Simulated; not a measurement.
## NbAgO3 (Pm-3m): a soft mode frozen in

Which phase does NbAgO3 (Pm-3m) fall into along its unstable mode, and how much energy does it gain?

Method: DFT PBEsol, scalar-relativistic, plane waves, PAW; PAW set soft_1.

### 1. Starting point

Symmetry: Pm-3m, No. 221, cubic system. The conventional cell has a = 3.950 Å, b = 3.950 Å, c = 3.950 Å, α = 90.00°, β = 90.00°, γ = 90.00°. Nearest to Nb lie 6 O at 1.98 Å. Ag has 12 O at 2.79 Å nearest. Nearest to O lie 2 Nb at 1.98 Å. Farther neighbours and most contacts between anions are not listed.

Coordinates:

```cif
data_structure
_symmetry_space_group_name_H-M 'Pm-3m'
_symmetry_Int_Tables_number 221
_cell_length_a 3.9503
_cell_length_b 3.9503
_cell_length_c 3.9503
_cell_angle_alpha 90.000
_cell_angle_beta 90.000
_cell_angle_gamma 90.000
_cell_volume 61.64
loop_
_atom_site_label
_atom_site_type_symbol
_atom_site_symmetry_multiplicity
_atom_site_Wyckoff_symbol
_atom_site_fract_x
_atom_site_fract_y
_atom_site_fract_z
_atom_site_occupancy
Nb1 Nb 1 a 0.00000 0.00000 0.00000 1
Ag1 Ag 1 b 0.50000 0.50000 0.50000 1
O1 O 3 d 0.50000 0.00000 0.00000 1
```

### 2. Response at finite wavevector

The cell comes from relaxations at this level that are not shown. Stability and thermal properties need the whole zone. Linear response on a 4×4×4 q mesh gives force constants as far as a supercell of that size would, and the tensors from the zone-centre run are typed in so that the long-range dipole term is interpolated apart.

The input, input.yaml:

```yaml
crystal:
  lattice:
    - [3.9502618676, 0.0, 0.0]
    - [0.0, 3.9502618676, 0.0]
    - [0.0, 0.0, 3.9502618676]
  atoms:
    - { symbol: Nb, position: [0.0, 0.0, 0.0] }
    - { symbol: Ag, position: [0.5, 0.5, 0.5] }
    - { symbol: O, position: [0.5, 0.0, 0.0] }
    - { symbol: O, position: [0.0, 0.5, 0.0] }
    - { symbol: O, position: [0.0, 0.0, 0.5] }
kpoints:
  mp_grid: { grid: [8, 8, 8] }
hamiltonian:
  xc: pbesol
  pseudopotentials: { kind: paw, paw: { folder: soft_1 }, xc_functional: pbe }
scf:
  occupations: { method: fixed }
output:
  eigenvalues: true
phonons:
  method: dfpt
  qmesh: [4, 4, 4]
  temperatures: { t_max: 1000, t_step: 50 }
  qpath:
    path:
      - [[0.0, 0.0, 0.0], [0.0, 0.5, 0.0], [0.5, 0.5, 0.0], [0.0, 0.0, 0.0], [0.5, 0.5, 0.5], [0.0, 0.5, 0.0]]
      - [[0.5, 0.5, 0.5], [0.5, 0.5, 0.0]]
    npoints: 10
  non_analytic_term:
    high_frequency_dielectric_tensor: [[7.9058, 0.0, 0.0], [0.0, 7.9058, 0.0], [0.0, 0.0, 7.9058]]
    born_effective_charges:
      - { species: Nb, tensor: [[9.7984, 0.0, 0.0], [0.0, 9.7984, 0.0], [0.0, 0.0, 9.7984]] }
      - { species: Ag, tensor: [[1.5883, 0.0, 0.0], [0.0, 1.5883, 0.0], [0.0, 0.0, 1.5883]] }
      - { species: O, tensor: [[-7.6545, 0.0, 0.0], [0.0, -1.8661, 0.0], [0.0, 0.0, -1.8661]] }
      - { species: O, tensor: [[-1.8661, 0.0, 0.0], [0.0, -7.6545, 0.0], [0.0, 0.0, -1.8661]] }
      - { species: O, tensor: [[-1.8661, 0.0, 0.0], [0.0, -1.8661, 0.0], [0.0, 0.0, -7.6545]] }
    source: "zone-centre run at this cell"
```

Started as:

```sh
dft run input.yaml --threads 4 --pin off --max-ram 10240MiB --backend cpu --events-out ev --progress --plain --runs-dir out
```

Numbers of over 12 decimals in the logs are rounded to 6 here.

Log:

```text
Engine: dft, aarch64-unknown-linux-gnu
Pseudopotentials: kind: paw
Pseudopotential: Nb, paw, valence charge 13, recommended cutoff 420 eV (normal), soft_1/Nb.paw
Pseudopotential: Ag, paw, valence charge 19, recommended cutoff 420 eV (normal), soft_1/Ag.paw
Pseudopotential: O, paw, valence charge 6, recommended cutoff 420 eV (normal), soft_1/O.paw
Functional definition: PBEsol
  exchange = pbesol_x
  correlation = pbesol_c
Crystal: 5 atoms, lattice volume = 61.642 Å³
Basis set: ecut = 420 eV, 1213 PW (Γ), exchange–correlation on 54×54×54 points (8 copies of the dense FFT grid, shifted against one another)
Bands: 30, of which v1, the nominal top of the filled ones, is band 25 counted from 1 (24 counted from 0)
Symmetry: 48 space group operations
k-points: 35 of 512
Non-local potential: Nb, projectors of the file, l = 0: 3, l = 1: 2, l = 2: 2, l = 3: 1
Non-local potential: Ag, projectors of the file, l = 0: 3, l = 1: 2, l = 2: 2, l = 3: 1
Non-local potential: O, projectors of the file, l = 0: 2, l = 1: 2, l = 2: 1
PAW form: soft (Blöchl's): semilocal exchange-correlation on the pseudo side does not see the compensation charge
PAW frozen core: Nb, regenerated for the run's functional, and the local potential with it (the file was generated under x = pbe(κ = 0.804, μ = 0.219515), c = pbe(β = 0.066725))
PAW frozen core: Ag, regenerated for the run's functional, and the local potential with it (the file was generated under x = pbe(κ = 0.804, μ = 0.219515), c = pbe(β = 0.066725))
PAW frozen core: O, regenerated for the run's functional, and the local potential with it (the file was generated under x = pbe(κ = 0.804, μ = 0.219515), c = pbe(β = 0.066725))
PAW one-centre angular grid: Nb, 590 points (default); XC on 64 Gauss nodes
PAW one-centre angular grid: Ag, 590 points (default); XC on 64 Gauss nodes
PAW one-centre angular grid: O, 110 points (default); XC on 64 Gauss nodes
Initial density: superposition of atomic densities (chi_scale 0.1, normalization cell, long waves kept (reshape's long-wave potential 0.01 eV rms))
Initial wavefunctions: pseudopotential atomic-orbital guess
Functional: x = pbesol(κ = 0.804, μ = 0.123457), c = pbesol(β = 0.046)
SCF iter   1: F=—  HF=-13703.012413 eV  |F-HF|=—  |Δ(HF+E_count)|=         —  Δρ=8.30e-2  dr2=4.71e0  ethr=3.10e-3  ⟨swp⟩=4.0  Hψ=3362  notcnv=0  defer=58
preconditioner: auto → Resta (q_TF=auto, 2.635 Å⁻¹)  ε∞=5.4  [insulator: Δε(μ)=1.488 eV  Ē_g=14.276 eV  n_scr=18 (ndim 8)  ℏωp=29.9 eV  f_vac=0.000  ε∞_Penn≈5.4]
SCF iter   2: F=—  HF=-13701.914535 eV  |F-HF|=—  |Δ(HF+E_count)|=    1.10e0  Δρ=3.82e-2  dr2=4.57e-1  ethr=3.10e-3  ⟨swp⟩=2.7  Hψ=2234  notcnv=0  defer=43
SCF iter   3: F=—  HF=-13701.843326 eV  |F-HF|=—  |Δ(HF+E_count)|=   7.12e-2  Δρ=1.53e-2  dr2=8.94e-2  ethr=9.14e-4  ⟨swp⟩=2.1  Hψ=1593  notcnv=0  defer=82
SCF iter   4: F=—  HF=-13701.841611 eV  |F-HF|=—  |Δ(HF+E_count)|=   1.71e-3  Δρ=4.64e-3  dr2=7.64e-3  ethr=1.79e-4  ⟨swp⟩=2.1  Hψ=1673  notcnv=0  defer=92
SCF iter   5: F=—  HF=-13701.841448 eV  |F-HF|=—  |Δ(HF+E_count)|=   1.63e-4  Δρ=1.17e-3  dr2=5.21e-4  ethr=1.53e-5  ⟨swp⟩=2.0  Hψ=1597  notcnv=0  defer=94
SCF iter   6: F=—  HF=-13701.841617 eV  |F-HF|=—  |Δ(HF+E_count)|=   1.69e-4  Δρ=2.61e-4  dr2=2.68e-5  ethr=1.04e-6  ⟨swp⟩=2.0  Hψ=1791  notcnv=0  defer=93
SCF iter   7: F=—  HF=-13701.841627 eV  |F-HF|=—  |Δ(HF+E_count)|=   9.77e-6  Δρ=3.84e-5  dr2=9.87e-7  ethr=5.36e-8  ⟨swp⟩=2.2  Hψ=1479  notcnv=0  defer=35
SCF iter   8: F=—  HF=-13701.841628 eV  |F-HF|=—  |Δ(HF+E_count)|=   6.28e-7  Δρ=8.22e-6  dr2=3.90e-8  ethr=1.97e-9  ⟨swp⟩=2.5  Hψ=1759  notcnv=0  defer=35
SCF iter   9: F=—  HF=-13701.841628 eV  |F-HF|=—  |Δ(HF+E_count)|=   1.92e-8  Δρ=2.24e-6  dr2=4.16e-9  ethr=7.80e-11  ⟨swp⟩=2.0  Hψ=1677  notcnv=0  defer=35
SCF iter  10: F=—  HF=-13701.841628 eV  |F-HF|=—  |Δ(HF+E_count)|=  2.29e-10  Δρ=4.93e-7  dr2=9.57e-11  ethr=8.32e-12  ⟨swp⟩=2.0  Hψ=1475  notcnv=0  defer=35
SCF iter  11: F=-13701.841628 eV  HF=-13701.841628 eV  |F-HF|=0.00e0  |Δ(HF+E_count)|=  3.64e-12  Δρ=1.27e-7  dr2=6.59e-12  ethr=1.00e-12  ⟨swp⟩=11.3  Hψ=5426  notcnv=0
SCF 1 converged in 11 iterations: F = -13701.841628 eV  dr2 = 6.59e-12
  greatest PAW one-centre occupation: 1.000 electrons in one spin orbital (limit 2), on the Ag atom at site 1 (counted from 0), in its partial waves of l = 0
NSCF: frozen V_eff on 35 k-points
NSCF: frozen V_eff on 125 k-points
DFPT response loops at q = (0, 0, 0) (fractional): preconditioner auto → Resta (q_TF=auto, 2.635 Å⁻¹)  ε∞=6.5 (no band partly filled); β = 1.00, the filter's whole step (`scf.mixing.beta` (0.50) is not read by the response loops at its default; to damp them type it under 1.00, their step now; it binds the ground state too); Broyden in place of MSR1
NSCF: frozen V_eff on 400 k-points
DFPT response loops at q = (0, 0, 0.25) (fractional): mixed as the last ones told, above
NSCF: frozen V_eff on 250 k-points
DFPT response loops at q = (0, 0, -0.5) (fractional): mixed as the last ones told, above
NSCF: frozen V_eff on 640 k-points
DFPT response loops at q = (0, 0.25, 0.25) (fractional): mixed as the last ones told, above
NSCF: frozen V_eff on 400 k-points
DFPT response loops at q = (0, 0.25, -0.5) (fractional): mixed as the last ones told, above
NSCF: frozen V_eff on 250 k-points
DFPT response loops at q = (0, -0.5, -0.5) (fractional): mixed as the last ones told, above
NSCF: frozen V_eff on 1024 k-points
DFPT response loops at q = (0.25, 0.25, 0.25) (fractional): mixed as the last ones told, above
NSCF: frozen V_eff on 640 k-points
DFPT response loops at q = (0.25, 0.25, -0.5) (fractional): mixed as the last ones told, above
NSCF: frozen V_eff on 400 k-points
DFPT response loops at q = (0.25, -0.5, -0.5) (fractional): mixed as the last ones told, above
NSCF: frozen V_eff on 250 k-points
DFPT response loops at q = (-0.5, -0.5, -0.5) (fractional): mixed as the last ones told, above
SCF converged after 11 iterations
Free energy (F): -13701.841628 eV
Harris-Foulkes:  -13701.841628 eV  (|F-HF|=0.00e0)
Internal energy: -13701.841628 eV  (E = F + TS)
E sigma→0 (E₀):  -13701.841628 eV
Fermi energy:    10.717965 eV
--- Per-component energies (eV) ---
  E_band       = -422.876056
  E_kinetic    = 1345.166130
  E_local      = -4078.911941  (includes V_loc(G=0)·N_el)
  E_nonlocal   = 285.634573
  E_hartree    = 1722.390813
  E_xc         = -532.263383
  E_vxc        = -669.622443  (∫ρ·V_xc dr)
  E_paw        = -7385.765861  (= ΣΔE_a)
  E_vpaw       = -749.926686  (= ΣTr[D̂ρ^β])
  E_aug_tail   = 0.002596  (compensation charges beyond the density's cutoff)
  E_ewald      = -5058.711867
  E_core_change = 0.617313  (= ΣΔE_core)
  E_smearing   = -0.000000  (= −TS)
  E_closure    = 0.000000  (closes the sum)
  Σ components = -13701.841628   (vs F -13701.841628, Δ=0.00e0)
--- Band table (eV; the first three rows and the last of 35) ---
  k-point 0: bands = [... 21 lower, 9.2286, 9.5980, 9.5980, 9.5980, 12.3014, 12.3014, 12.3014, 12.3728, ... 1 higher]
  k-point 1: bands = [... 21 lower, 9.4784, 9.6498, 9.6705, 9.6705, 12.2760, 12.7232, 12.7232, 12.7756, ... 1 higher]
  k-point 2: bands = [... 21 lower, 9.3595, 10.0838, 10.0998, 10.0998, 12.2134, 13.6170, 13.6170, 13.6968, ... 1 higher]
  k-point 34: bands = [... 21 lower, 9.4164, 10.3595, 10.3595, 10.3595, 14.0650, 15.9615, 15.9615, 15.9615, ... 1 higher]
--- Phonons (Γ-DFPT): 4 representative perturbations + reference (Σ response iterations 12) ---
  ASR residual: 3.397e-4 → 0.000e0 eV/Å²; symmetrization residual: 9.013e-6 eV/Å²
  ASR residual per site (eV/Å²): 2.14e-4 5.03e-5 3.40e-4 3.40e-4 3.40e-4
  Γ frequencies (cm⁻¹): -179.23 -179.23 -179.23 0.00 0.00 0.00 56.28 56.28 56.28 105.96 105.96 105.96 499.00 499.00 499.00
--- Phonons (arbitrary-q DFPT): 10 irreducible q on the 4×4×4 mesh ---
  q = [0.0000, 0.0000, 0.0000] (star 1, of the zone-centre solve; hermiticity 1.79e-6, symmetrization 1.47e-12): -179.23 -179.23 -179.23 -0.00 0.00 0.00 56.28 56.28 56.28 105.96 105.96 105.96 499.00 499.00 499.00
  q = [0.0000, 0.0000, 0.2500] (star 6, 9 solved perturbations in 1560 linear systems a pass and spin channel, the states on 200 of 512 k-point pairs; hermiticity 5.00e-7, symmetrization 1.36e-12): -138.78 -138.78 34.15 34.15 55.82 55.82 59.67 127.94 181.05 189.84 189.84 372.64 492.01 492.01 811.16
  q = [0.0000, 0.0000, -0.5000] (star 3, 9 solved perturbations in 975 linear systems a pass and spin channel, the states on 125 of 512 k-point pairs; hermiticity 4.27e-7, symmetrization 1.42e-12): -122.50 -122.50 41.51 41.51 48.94 48.94 73.27 142.37 228.17 257.79 257.79 410.27 482.22 482.22 825.60
  q = [0.0000, 0.2500, 0.2500] (star 12, 9 solved perturbations in 2460 linear systems a pass and spin channel, the states on 320 of 512 k-point pairs; hermiticity 6.89e-7, symmetrization 9.09e-14): -95.81 -35.48 34.90 43.01 49.21 158.42 164.01 164.87 201.90 232.91 257.08 375.25 483.85 533.85 841.95
  q = [0.0000, 0.2500, -0.5000] (star 12, 15 solved perturbations on 200 of 512 k-point pairs; hermiticity 4.71e-7, symmetrization 9.24e-15): -88.67 -76.76 41.63 42.29 44.14 165.38 179.82 201.61 256.42 256.47 323.61 398.82 472.57 534.51 859.52
  q = [0.0000, -0.5000, -0.5000] (star 3, 9 solved perturbations in 975 linear systems a pass and spin channel, the states on 125 of 512 k-point pairs; hermiticity 4.53e-7, symmetrization 1.68e-13): -162.33 -85.56 40.84 40.84 43.19 201.22 201.22 255.16 255.16 358.20 358.20 383.27 459.32 538.82 884.31
  q = [0.2500, 0.2500, 0.2500] (star 8, 4 solved perturbations in 1376 linear systems a pass and spin channel, the states on 512 of 512 k-point pairs; hermiticity 6.62e-7, symmetrization 7.72e-13): -46.37 33.67 33.67 42.03 42.03 42.24 212.84 212.84 234.91 294.93 294.93 373.42 519.94 519.94 869.18
  q = [0.2500, 0.2500, -0.5000] (star 12, 9 solved perturbations in 2460 linear systems a pass and spin channel, the states on 320 of 512 k-point pairs; hermiticity 3.85e-7, symmetrization 6.92e-13): -92.80 21.27 40.29 41.95 45.18 60.69 207.40 228.81 313.24 314.84 331.37 389.80 506.05 524.01 886.52
  q = [0.2500, -0.5000, -0.5000] (star 6, 9 solved perturbations in 1560 linear systems a pass and spin channel, the states on 200 of 512 k-point pairs; hermiticity 4.27e-7, symmetrization 1.43e-13): -159.11 -35.81 -35.81 44.71 44.71 46.08 214.69 317.54 317.54 360.89 360.89 377.00 497.44 516.67 906.48
  q = [-0.5000, -0.5000, -0.5000] (star 1, 4 solved perturbations in 350 linear systems a pass and spin channel, the states on 125 of 512 k-point pairs; hermiticity 6.18e-8, symmetrization 1.13e-12): -155.93 -155.93 -155.93 48.51 48.51 48.51 334.11 334.11 334.11 370.49 370.49 370.49 492.61 492.61 923.82
  sum rule: each row above includes the acoustic sum rule's correction from the zone centre's row sums; it moved no ω² by more than (2.40 cm⁻¹)²
  mesh force constants: q→R imaginary residual 7.60e-19; ASR residual 3.397e-4 → 0.000e0 eV/Å²; symmetrization residual 1.421e-14 eV/Å²
  interpolated dispersion: 63 rows × 15 modes
  density of states and harmonic sums: on the 16×16×16 q-mesh, interpolated from the force constants of a 4×4×4 supercell (with the dipole–dipole term of supplied tensors)
  largest difference from the sums on the solved wave vectors: F 3.46e-2 eV, S 5.83e-5 and C_V 2.35e-5 eV/K
  zero-point energy: 0.229812 eV/cell   skipped modes (ω ≤ 0): 286, of them read as no rigid motion or as one in doubt: 283 (1.584e0 modes/cell left out, lowest -179.23 cm⁻¹)   left out of the sums: 1.06e-1 of the cell's modes: C_V's classical limit lies that fraction below 3 k_B per atom; for a crystal, a wire or a layer, F and S can be off by more, and a phonons.interpolated_qmesh denser along its periods is the remedy for the sampling
```

Run time: 12 min. Hardware: 4 threads of Arm Neoverse V2, shared host; peak memory 2.3 GiB.

Reading the cycles: dr2 is the Hartree energy of the density residual (eV), the measure of convergence; HF is the Harris–Foulkes estimate of the energy, which meets the free energy F at convergence.

This step gave:

```
gap on the k-mesh                                       : 1.403 eV
volume per atom                                         : 12.33 Å³
sum-rule residual before enforcement                    : 3.40e-4 eV/Å²
lowest frequency on the path                            : -179.2 cm⁻¹
point group                                             : m-3m
highest frequency on the path or at a solved wavevector : 923.8 cm⁻¹
highest optical mode at the zone centre (no LO-TO term) : 499 cm⁻¹
lowest optical zone-centre mode                         : -179.2 cm⁻¹
lowest mode on the q mesh (acoustic modes at Γ apart)   : -179.2 cm⁻¹
```

Frequencies (cm⁻¹) solved at each irreducible wavevector; negative means imaginary. Frequencies by wavevector, by row:

```
q in reciprocal lattice units  star  mode 1  mode 2  mode 3  mode 4  mode 13  mode 14  mode 15
                        0 0 0     1  -179.2  -179.2  -179.2       0      499      499      499
                     0 0 0.25     6  -138.8  -138.8    34.1    34.1      492      492    811.2
                     0 0 -0.5     3  -122.5  -122.5    41.5    41.5    482.2    482.2    825.6
                  0 0.25 0.25    12   -95.8   -35.5    34.9      43    483.9    533.9      842
                  0 0.25 -0.5    12   -88.7   -76.8    41.6    42.3    472.6    534.5    859.5
                  0 -0.5 -0.5     3  -162.3   -85.6    40.8    40.8    459.3    538.8    884.3
               0.25 0.25 0.25     8   -46.4    33.7    33.7      42    519.9    519.9    869.2
               0.25 0.25 -0.5    12   -92.8    21.3    40.3      42    506.1      524    886.5
               0.25 -0.5 -0.5     6  -159.1   -35.8   -35.8    44.7    497.4    516.7    906.5
               -0.5 -0.5 -0.5     1  -155.9  -155.9  -155.9    48.5    492.6    492.6    923.8
```

Interpolated from a 4×4×4 q mesh, with the LO-TO term (at Γ the limit along the path; where Γ stands inside the path, tables give the limit on arrival). Phonon branches along the path, in cm⁻¹:

```
    point  branch 1  branch 2  branch 3  branch 4  branch 12  branch 13  branch 14  branch 15
        Γ      -179      -179         0         0        344        499        499        787
  halfway      -139      -139        34        34        373        492        492        811
        X      -122      -122        42        42        410        482        482        826
  halfway       -89       -77        42        42        399        473        534        860
        M      -162       -86        41        41        383        459        539        884
  halfway       -96       -36        35        43        375        484        534        842
        Γ      -179      -179         0         0        344        499        499        787
  halfway       -46        34        34        42        373        520        520        869
        R      -156      -156      -156        48        370        493        493        924
  halfway       -93        21        40        42        390        506        524        886
        X      -122      -122        42        42        410        482        482        826
jump to R      -156      -156      -156        48        370        493        493        924
  halfway      -159       -36       -36        45        377        497        517        906
        M      -162       -86        41        41        383        459        539        884
```

Symmetry leaves 10 wavevectors to solve. The lowest mode among them, the acoustic zeros apart, lies at Γ and is imaginary, 179.2i cm⁻¹, so the energy falls along it.

### 3. The mode frozen in, largest atomic shift 0 Å

The mode followed lies at q = (0, -0.5, -0.5) with frequency 162.3i cm⁻¹, one of the unstable modes though not the softest. At small amplitude the distorted cell has space group no. 127 by a symmetry search on the positions. The undistorted cell that holds it gives the zero of energy on the same k mesh.

System of this step: NbAgO3. Symmetry: Pm-3m, No. 221, cubic system. Conventional cell: a = 3.950 Å, b = 3.950 Å, c = 3.950 Å, α = 90.00°, β = 90.00°, γ = 90.00°. Nearest to Nb lie 6 O at 1.98 Å. Ag has 12 O at 2.79 Å nearest. Nearest to O lie 2 Nb at 1.98 Å. Nearest to O lie 2 Nb at 1.98 Å. Farther neighbours and most contacts between anions are not listed.

The input, input.yaml:

```yaml
crystal:
  lattice:
    - [-3.9502618676, 0.0, 0.0]
    - [0.0, -3.9502618676, -3.9502618676]
    - [0.0, -3.9502618676, 3.9502618676]
  atoms:
    - { symbol: Nb, position: [0.0, 0.5, 0.5] }
    - { symbol: Nb, position: [0.0, 0.0, 0.0] }
    - { symbol: Ag, position: [0.5, 0.0, 0.5] }
    - { symbol: Ag, position: [0.5, 0.5, 0.0] }
    - { symbol: O, position: [0.5, 0.5, 0.5] }
    - { symbol: O, position: [0.5, 0.0, 0.0] }
    - { symbol: O, position: [0.0, 0.25, 0.25] }
    - { symbol: O, position: [0.0, 0.75, 0.75] }
    - { symbol: O, position: [0.0, 0.25, 0.75] }
    - { symbol: O, position: [0.0, 0.75, 0.25] }
kpoints:
  mp_grid: { grid: [8, 6, 6] }
hamiltonian:
  xc: pbesol
  pseudopotentials: { kind: paw, paw: { folder: soft_1 }, xc_functional: pbe }
scf:
  occupations: { method: gaussian, width: 0.02 }
output:
  forces: true
  stress: true
  eigenvalues: true
```

Log:

```text
[...]
Crystal: 10 atoms, lattice volume = 123.284 Å³
Basis set: ecut = 420 eV, 2441 PW (Γ), exchange–correlation on 54×80×80 points (8 copies of the dense FFT grid, shifted against one another)
Bands: 60, of which v1, the nominal top of the filled ones, is band 50 counted from 1 (49 counted from 0)
Symmetry: 32 space group operations
[...]
k-points: 50 of 288
[...]
k-point 0: bands = [... 46 lower, 9.5980, 10.1289, 10.1289, 10.7180, 12.3014, 12.3014, 12.3014, 12.3728, ... 5 higher]
  k-point 1: bands = [... 46 lower, 9.7262, 10.0524, 10.1140, 10.6154, 12.4860, 12.4960, 12.5352, 12.8711, ... 5 higher]
  k-point 2: bands = [... 46 lower, 9.9705, 10.0674, 10.0836, 10.3570, 12.9532, 13.0006, 13.1130, 13.9352, ... 5 higher]
  k-point 49: bands = [... 46 lower, 10.1289, 10.1289, 10.7179, 10.7179, 14.8177, 14.8177, 14.8177, 14.8177, ... 5 higher]
[key lines of the parts left out:]
SCF converged after 8 iterations
Free energy (F): -27403.683169 eV
Fermi energy:    11.419637 eV
P = ⅓ Tr σ = -0.0089 GPa (-0.089 kbar)
```

Run time: 5.5 s. Hardware: 4 threads; peak memory 0.63 GiB; 21 s of CPU time.

This step gave:

| Quantity | Value |
| --- | --- |
| pressure | -0.008898 GPa |
| energy from the undistorted cell | 0 meV/atom |

At this level the gap is 1.40 eV on the k-mesh of the self-consistent run, which can miss the band edges.

(Part 1 of 2 ends here.)

[Logs are printed without paths, hosts, clocks, repeated set-up lines and the standing remarks that a program may print on its own settings, such as how far it seeks lower states.]

[Hosts, paths, dates, database ids (printed as entryN), source tags and the programs' standing remarks are cut or masked in the printed files.]
